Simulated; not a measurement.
# Charge state 0 of Li_La in LiLaO2 (P2_1/c), part 2 of 3

How does the lattice of LiLaO2 (P2_1/c) respond to Li_La at charge 0, and which states lie at the filling edge? The model is a cell of 64 host atoms with 1 La taken out and 1 Li put in.

Plane-wave PAW DFT, PBEsol; relaxation and single points of a defect supercell.

So far: The starting structure; Relaxing the atoms, PBEsol.

### 2. Relaxing the atoms, PBEsol (continued)

Level of this step: plane-wave PAW DFT, PBEsol; relaxation of all atoms of a defect supercell.

Step by step:

```tsv
step	energy less that of the first step (eV)	largest force component (eV/Å)
1	0.0000	1.4423
2	-0.7408	1.1590
3	-1.2019	0.3387
4	-1.3811	0.1988
5	-1.5100	0.1375
6	-1.5579	0.1914
7	-1.6181	0.0633
8	-1.6224	0.0433
9	-1.6280	0.0552
10	-1.6330	0.0219
11	-1.6334	0.0083
```

The atoms that moved most (Å, from the sites as typed, ahead of the random displacement, the mean shift of all atoms taken out):

```tsv
atom	dx	dy	dz	length
Li17	-0.650	-0.325	-0.341	0.803
Li12	-0.078	-0.103	-0.665	0.678
Li7	0.135	-0.270	0.044	0.306
O34	0.194	-0.117	-0.062	0.235
Li2	-0.191	0.055	-0.057	0.206
Li9	0.016	0.000	0.195	0.195
Li5	-0.038	0.015	-0.179	0.183
O40	0.039	0.146	0.098	0.180
```

The largest force component ends at 0.0083 eV/Å, within the tolerance of 0.02 eV/Å. The energy fell by 1.63 eV, counted from the randomly displaced start.

Neighbours of Li17 at the end:

```tsv
atom	distance (Å)
O49	1.937
O61	1.960
O57	2.194
Li1	2.411
Li7	2.719
Li15	2.824
Li9	2.925
Li12	3.017
O34	3.032
```

### 3. Single point

The relaxed structure is kept and the sampling changed to a 2×2×2 shifted mesh. This run also reports how far each state near the gap is spread, and the spin density at the nuclei.

The sampling is now a 2×2×2 shifted mesh.

Contents of q0_M2.point/input.yaml:

```yaml
crystal:
  checkpoint: "../q0_M2.relax.run"
  host: checkpoint
basis:
  ecutwfc: 420
  xc_grid: 2
hamiltonian:
  xc: pbesol
kpoints:
  mp_grid: { grid: [2, 2, 2], shift: [0.5, 0.5, 0.5] }
magnetization:
  spin_polarized: true
  initial_magnetization: 2
  spin_locking: { lock_magnetization: hard }
scf:
  occupations: { method: fermi_dirac, width: 0.01 }
  max_iter: 100
output:
  forces: true
  eigenvalues: true
  charged_corrections:
    epsilon: [4.5, 4.58, 4.51]
    static_epsilon: [[20.94, 0.0, 1.74], [0.0, 19.87, 0.0], [1.74, 0.0, 23.55]]
    defect_position: [0.313469, 0.497877, 0.614032]
  eigenstates: { localisation: true }
  populations: true
  efg: {}
  band_densities: [{ bands: [v1, v1] }, { bands: [c1, c1] }]
  write_density: true
  write_potential: true
  volumetric_format: npy
checkpoint:
  read: "../q0_M2.relax.run"
  write: "../q0_M2.point.run"
  compress: false
  write_wavefunctions: false
  write_every: 100000
```

Started as:

```console
$ dft run input.yaml --threads 4 --pin off --max-ram 7536MiB --backend cpu --events-out ev --progress --plain --runs-dir out
```

Numbers of over 12 decimals in the logs are rounded to 6 here.

What it wrote:

```text
[...]
crystal.checkpoint: the structure is that of <dir>, a `relax` run, at its step 11: its result, under pbesol at a charge of 0 e; 64 atoms read, 0 with a starting moment; crystal.structure_sha256 for this input is
La: projections on atomic orbitals take those of the free atom [Kr 4d10] 4f0 5s2 5p6 5d1 6s2, of charge +0.00 (hamiltonian.pseudopotentials.projection_atoms); the dataset's partial waves leave at most 1.9e-5 of an orbital's norm unspanned inside its sphere
La: output.efg is read without spin–orbit coupling, which moves field gradients at and beside such atoms by some per cent and up to a factor of two; PAW files take it under magnetization.noncollinear and magnetization.spin_orbit
[...]
Crystal: 64 atoms, lattice volume = 819.245 Å³
Basis set: ecut = 420 eV, 16015 PW (Γ), exchange–correlation on 150×128×150 points (8 copies of the dense FFT grid, shifted against one another)
Bands: 269, of which v1, the nominal top of the filled ones, is band 204 counted from 1 (203 counted from 0)
Symmetry: 1 space group operations
[...]
k-points: 4 of 8 (time reversal used)
[...]
Stability of the state it starts from, as read at its close in the collinear treatment: not read negative (Ritz values of 1 − χ₀K, real part plus size of imaginary part, from 0.99 to 1.2, by its mixing steps under no symmetry); [...]
Starting moments: Σ|m| = 2 μB on 64 of 64 sites; this step starts from the density that it was given
[...]
iter 1 solved again at ethr=1.33e-5 eV; its pass at ethr=3.10e-3 eV (dr2=5.43e-2 eV) is discarded
SCF iter   1: F=—  HF=-113910.748668 eV  |F-HF|=—  |Δ(HF+E_count)|=         —  Δρ=2.61e-3 (↑8.31e-5 ↓2.61e-3)  dr2=5.27e-2  dr2_m=1.30e-2  M=2.000 μB ∫|m|=2.236 μB  β_m=0.30  ethr=1.33e-5  ⟨swp⟩=9.6  Hψ=14894  notcnv=0  defer=4
[...]
spin=Collinear: Kerker preconditioning applied to the charge; magnetization (m = ρ↑ − ρ↓) channel mixes plain (no charge-response kernel on spin).
SCF iter   2: F=—  HF=-113910.746130 eV  |F-HF|=—  |Δ(HF+E_count)|=   2.54e-3  Δρ=1.39e-3 (↑4.01e-4 ↓1.39e-3)  dr2=8.78e-3  dr2_m=4.33e-3  M=2.000 μB ∫|m|=2.234 μB  β_m=0.37  ethr=1.29e-5  ⟨swp⟩=3.8  Hψ=2771  notcnv=0
[...]
SCF iter  18: F=-113910.745711 eV  HF=-113910.745711 eV  |F-HF|=2.76e-9  |Δ(HF+E_count)|=  5.97e-10  Δρ=4.83e-7 (↑1.77e-7 ↓4.83e-7)  dr2=3.77e-9  dr2_m=5.79e-10  M=2.000 μB ∫|m|=2.237 μB  ethr=2.21e-12  ⟨swp⟩=6.0  Hψ=9323  notcnv=0
SCF 1 converged in 18 iterations: F = -113910.745711 eV  dr2 = 3.77e-9
[...]
SCF converged after 18 iterations
[...]
Magnetization: 2.0000 μB (205.0000 up, 203.0000 down)
Absolute magnetization: 2.2390 μB (∫|ρ↑−ρ↓|, with the PAW one-centre terms)
[...]
Per-site moments (μB) at R_I (Å): [(-0.000207524, 0.765825), (-0.000475566, 0.796276), (-0.000405731, 0.784819), [... 61 left out ...]
Free energy (F): -113910.745711 eV
[...]
Internal energy: -113910.738528 eV  (E = F + TS)
E sigma→0 (E₀):  -113910.742119 eV
Entropy (-TS):   -0.007183 eV (-0.112 meV/atom)
Fermi energy:    8.021060 (↑ 10.050048, ↓ 8.001638) eV
[...]
--- Forces (eV/Å), atoms counted from 1 ---
  atom   1  Li     0.01103306     0.00065495    -0.00348655
  atom   2  Li     0.01609724     0.00211905    -0.01591636
  [... 4 atoms left out ...]
  atom   7  Li    -0.01986561     0.00968784    -0.00462574
  [... 4 atoms left out ...]
  atom  12  Li    -0.01652446     0.00437521     0.00069117
  [... 4 atoms left out ...]
  atom  17  Li    -0.01666514    -0.00033104     0.00301442
  [... 16 atoms left out ...]
  atom  34  O     -0.01543105     0.04061729     0.03569118
  [... 5 atoms left out ...]
  atom  40  O     -0.05059451    -0.02875361    -0.01875842
  atom  41  O     -0.00827593     0.01068979     0.01031539
  [... 4 atoms left out ...]
  atom  46  O     -0.00537551     0.05448920    -0.01803744
  [... 2 atoms left out ...]
  atom  49  O      0.00149019     0.01502740     0.00597516
  [... 7 atoms left out ...]
  atom  57  O      0.01406926    -0.00931094    -0.00997579
  [... 3 atoms left out ...]
  atom  61  O     -0.00033643     0.01381694    -0.00334054
  [... 3 atoms left out ...]
  max |Σ_I F_I| component: 1.58e-5 eV/Å
--- PAW observables at the nuclei: V_zz in 10²¹ V/m², potentials from the cell's mean, atoms counted from 1 ---
  [... 12 lines on atoms farther from the defect left out ...]
  atom   7  Li V_zz =    -0.107329   η = 0.4155   by run symmetry: allowed
            electrostatic potential = -173.729710 V   contact ρ = 93.045077 e/Å³   contact ρ_s (e/Å³): all electrons -0.003616, valence -0.003555
  [... 8 lines on atoms farther from the defect left out ...]
  atom  12  Li V_zz =    -0.163154   η = 0.4819   by run symmetry: allowed
[...]
atom  17  Li V_zz =    -0.228876   η = 0.8067   by run symmetry: allowed
[...]
atom  34  O  V_zz =    -1.809014   η = 0.3177   by run symmetry: allowed
[...]
atom  40  O  V_zz =    +0.811358   η = 0.2983   by run symmetry: allowed
[...]
atom  41  O  V_zz =    -1.342471   η = 0.9818   by run symmetry: allowed
[...]
atom  46  O  V_zz =    +3.007796   η = 0.2523   by run symmetry: allowed
[...]
atom  49  O  V_zz =    +1.569802   η = 0.9447   by run symmetry: allowed
[...]
atom  57  O  V_zz =    -1.369071   η = 0.3199   by run symmetry: allowed
[...]
atom  61  O  V_zz =    -1.680670   η = 0.6837   by run symmetry: allowed
[...]
--- Band table (eV; the first three rows and the last of 8) ---
[...]
[... further k-points left out ...]
--- Löwdin populations: 64 sites ---
  site symbol       q [e]    m [muB]
     0     Li      2.2634    -0.0009
     1     Li      2.2510    -0.0017
  [... 4 atoms left out ...]
     6     Li      2.2594    -0.0011
  [... 4 atoms left out ...]
    11     Li      2.2614    -0.0009
  [... 4 atoms left out ...]
    16     Li      2.2333    -0.0016
  [... 16 atoms left out ...]
    33      O      6.6862     0.1189
  [... 5 atoms left out ...]
    39      O      6.6661     0.0713
    40      O      6.6630     0.0981
  [... 4 atoms left out ...]
    45      O      6.6725     0.1493
  [... 2 atoms left out ...]
    48      O      6.8434     0.0337
  [... 7 atoms left out ...]
    56      O      6.8972     0.0206
  [... 3 atoms left out ...]
    60      O      6.8363     0.0851
  [... 3 atoms left out ...]
  spilling = 0.004620 (of n_electrons = 408.000000)
--- Band densities, each state counted as filled ---
  window                                       electrons  max residual (eV)  cut levels
  bands: [v1, v1]                    1.000000 + 1.000000             3.9e-7           0
  bands: [c1, c1]                    1.000000 + 1.000000             4.4e-5           0
```

Elapsed: 3.7 min, on 4 threads of Arm Neoverse V2, shared host; peak memory 4.7 GiB.

Under PBEsol at a 2×2×2 shifted mesh the largest force component on this structure is 0.09 eV/Å.

From eigenstates.tsv, first k-point; energies on the run's zero. The participation number counts the atoms that a state is spread over, of 64; bands count from 0.

```tsv
spin	band	energy (eV)	occupation	participation	largest share on	share
down	197	7.792	1.00	27.8	O41	0.08
down	198	7.817	1.00	29.6	O49	0.08
down	199	7.846	1.00	32.4	O39	0.07
down	200	7.874	1.00	33.9	O48	0.06
down	201	7.915	1.00	25.1	O46	0.10
down	202	7.954	0.99	23.3	O46	0.11
down	203	8.046	0.01	33.3	O46	0.06
down	204	8.083	0.00	30.5	O62	0.07
down	205	12.202	0.00	36.5	La21	0.06
down	206	12.252	0.00	31.6	La20	0.07
down	207	12.284	0.00	32.0	La23	0.08
up	199	7.751	1.00	31.1	O35	0.06
up	200	7.771	1.00	34.8	O45	0.05
up	201	7.805	1.00	26.1	O46	0.10
up	202	7.829	1.00	30.1	O40	0.06
up	203	7.906	1.00	33.5	O55	0.06
up	204	7.941	1.00	33.5	O42	0.04
up	205	12.198	0.00	36.5	La21	0.06
up	206	12.247	0.00	31.7	La20	0.07
up	207	12.279	0.00	31.8	La23	0.08
up	208	12.350	0.00	34.2	La18	0.07
up	209	12.394	0.00	34.1	La21	0.06
```

Valence electrons by atom (Löwdin), nearest atoms first, with the excess over far atoms of the same element, which can also hold differences between inequivalent host sites (the log counts sites from 0):

```tsv
atom	distance from the centre (Å)	electrons	excess
Li17	0.80	2.233	-0.026
O61	2.44	6.836	0.163
O49	2.45	6.843	0.171
Li7	2.46	2.259	0.000
O57	2.47	6.897	0.224
O46	2.62	6.672	0.000
O41	2.70	6.663	-0.010
O40	2.71	6.666	-0.007
```

The largest moments in the atoms' spheres: O46 0.13, O34 0.10, O44 0.09, O41 0.09, O62 0.08, O37 0.08 μB.

Contact couplings A = (2/3) μ0 ge μB gN μN ρs / (2S h), for each element's most abundant magnetic isotope:

```tsv
atom	isotope	distance from the centre (Å)	contact spin density (e/Å³)	A (MHz)
La27	139La	3.87	-0.160	-7.5
La22	139La	3.82	-0.150	-7.1
La29	139La	4.91	-0.136	-6.4
La21	139La	4.78	-0.127	-6.0
La26	139La	3.66	-0.119	-5.6
La25	139La	3.80	-0.108	-5.1
La18	139La	5.81	-0.103	-4.9
La30	139La	3.53	-0.103	-4.9
La20	139La	5.80	-0.0905	-4.3
La28	139La	5.51	-0.0836	-3.9
```

Spin density in the ac plane at fractional y = 0.498, through the centre, with atoms of Li and La and O within 0.45 Å of it.

Ten even steps from '0' (0.00 e/Å³) to '9' (0.11 e/Å³), each cell a mean:
```
0000000000000000000000000000000
0000000000000100000000010000000
0000000000028610000000241000000
0000000000049400000000220000000
0000000000011000000000000000000
0000000000000000000000000000000
0000000000000000000000000000000
0134100000000000000000000000000
0386100000000000000000132000000
0121000000000000000000121000000
0000000000000000000000000000000
0000000000000000000000000000000
0000000000000000000000000000000
0000000220000000000000000000000
0000003630000000000000000002420
0000002200000000000000000005620
0000000000000000000000000001100
0000000000000000000000000000000
0000000000000000000000000000000
0000000010000000002310000000000
0000000352000000016410000000000
0000001330000000001000000000000
0000000000000000000000000000000
0000000000000000000000000000000
```
Columns run along a (11.0 Å), rows up along c (11.0 Å). Atoms in or near the plane, at fractional coordinates: Li at (0.51, 0.75), La at (0.82, 0.11), La at (0.19, 0.88), La at (0.69, 0.39), O at (0.63, 0.17), O at (0.38, 0.85), O at (0.87, 0.34), O at (0.78, 0.65).

Valence density in the ac plane at fractional y = 0.498, through the centre, with atoms of Li and La and O within 0.45 Å of it. It is the smooth field of the valence electrons, not physical close to the nuclei.

Ten even steps from '0' (0.0 e/Å³) to '9' (3.9 e/Å³), each cell a mean:
```
0000012210000000000000011000000
0000234431013421000000233100000
0002433431149931000001574100000
0012434310147510000002442000000
0001332100011000220000100000000
0000100000000001310000000000000
0001000000000000000000000000010
0134200000000000000000122100000
1375200000000000000001475200000
1332000000000000000001563100000
0000000000000000000001210000000
0000000000000000000000100000000
0000000000000000000012221000000
0000001221000000000234432001211
0000013651000000001343331016851
0000013420000000001344320138831
0000001100000000001222100023210
0000000000000000000000000000000
0000000000000000000110000111000
0000000111000000013531012333100
0000001453100000137731124333200
0000002542000000123210134343100
0000001110000000000000133331000
0000000000000000000000011100000
```
Columns run along a (11.0 Å), rows up along c (11.0 Å). Atoms in or near the plane, at fractional coordinates: Li at (0.51, 0.75), La at (0.82, 0.11), La at (0.19, 0.88), La at (0.69, 0.39), O at (0.63, 0.17), O at (0.38, 0.85), O at (0.87, 0.34), O at (0.78, 0.65).

Electrostatic potential energy in the ac plane at fractional y = 0.498, through the centre, with atoms of Li and La and O within 0.45 Å of it. With pseudopotentials it is smooth inside the atoms' cores, unlike the true potential.

Values in eV, 13 rows by 16 columns, each cell a mean:
```
 12   8  -9 -22 -11   9   8   9  12  12  12  10   5  11  12  12
 11  -5 -27 -21 -13   4 -23  -2  10  10  12  -6  -8  12  13  13
  9  -2 -19 -11   7  11   7   9  -6   2  12  10  11  12  12  11
 10   9   9  12  13  13  12   9   3  10  12  12  12  12   4  -1
  5 -16   9  13  11   9  11  12  11  10  12   1 -10  10   7   8
 10   9  13  11   5   5  11  11   8   8  11   2   4  12  11  12
 12  12  13  12  11  12  12  11  10   9   3  -8  -1   9  12  12
 12  11  13   4   0  13  12  12  12   0 -24 -23 -16   8  -3   6
  8   7  11   1   6  12  13  13  10  -8 -28 -22   1   3 -18   6
  8   9  12  12  12  12  10   7   9   7   3   7  10   8   8  10
 12  13  12  11   7  11   5   3  11  -1   1   9  -9 -23 -13   8
 13  13  13   1  -8  12  10  11  11  -8   4  -3 -27 -20 -14  10
 12  12  11   8   9  11  12  12  12  12  10  -1 -18 -11   6  12
```
Columns run along a (11.0 Å; values clipped at the 3rd and 97th percentile), rows up along c (11.0 Å). Atoms in or near the plane, at fractional coordinates: Li at (0.51, 0.75), La at (0.82, 0.11), La at (0.19, 0.88), La at (0.69, 0.39), O at (0.63, 0.17), O at (0.38, 0.85), O at (0.87, 0.34), O at (0.78, 0.65).

(Continued in part 3 of 3.)

[Logs are printed without paths, hosts, clocks, repeated set-up lines and the standing remarks that a program may print on its own settings, such as how far it seeks lower states.]

[Hosts, paths, dates, database ids (printed as entryN), source tags and the programs' standing remarks are cut or masked in the printed files.]

[A defect's name tells the site on which it was built; relaxed atoms can leave that site.]

[For some hosts the program warned that the k-mesh of the response run may be too coarse for force constants and the static dielectric constant; such warnings are not shown here.]
